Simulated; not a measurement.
In doubt: masses and optical values from hybrid runs of this build are listed as unsure, which bears on the screening that GW takes from such a start.

Rows from a G0W0 calculation on MgIn2S4 (Fd-3m) (G0W0 on HSE06, plane waves, PAW; 2×2×2 mesh, 1959 empty bands, screening to 200 eV, hard PAW files), in eV. Spin-orbit coupling is left out.

| row | Σx | Σc | Vxc | Z |
| --- | --- | --- | --- | --- |
| A | -7.79 | -3.68 | -11.49 | 0.82 |
| B | -18.96 | 1.80 | -16.70 | 0.78 |

**Question.** Which rows are filled states and which are empty ones, and how can one tell?

Filled: B. Empty: A. The sign of Σc tells: for a filled state bare exchange, which holds its interaction with itself, lies below Vxc (Σx − Vxc is -2.3 eV or lower here) and screening gives part back as a positive Σc. For an empty state Σx lies above Vxc (+3.7 eV or more) and the Coulomb hole leaves Σc negative.

Cost of the run (G0W0, HSE06, MgIn2S4, 14 atoms, k-mesh 2×2×2, cutoff 710 eV, 1959 empty bands, screening cutoff 200 eV, contour deformation): 4.2 min of wall time on 1 × NVIDIA H100 80GB HBM3 (shared by up to 3 runs) with 3 threads of AMD EPYC 7R13 (Zen 3), shared host.

[Runs of the session that timed out or met a known fault of the program may be left out.]

[Cells called generated may have been cut or substituted from an entry of the Crystallography Open Database or the Materials Project.]

[Hosts, paths, dates, database ids (printed as entryN), source tags and the programs' standing remarks are cut or masked in the printed files.]
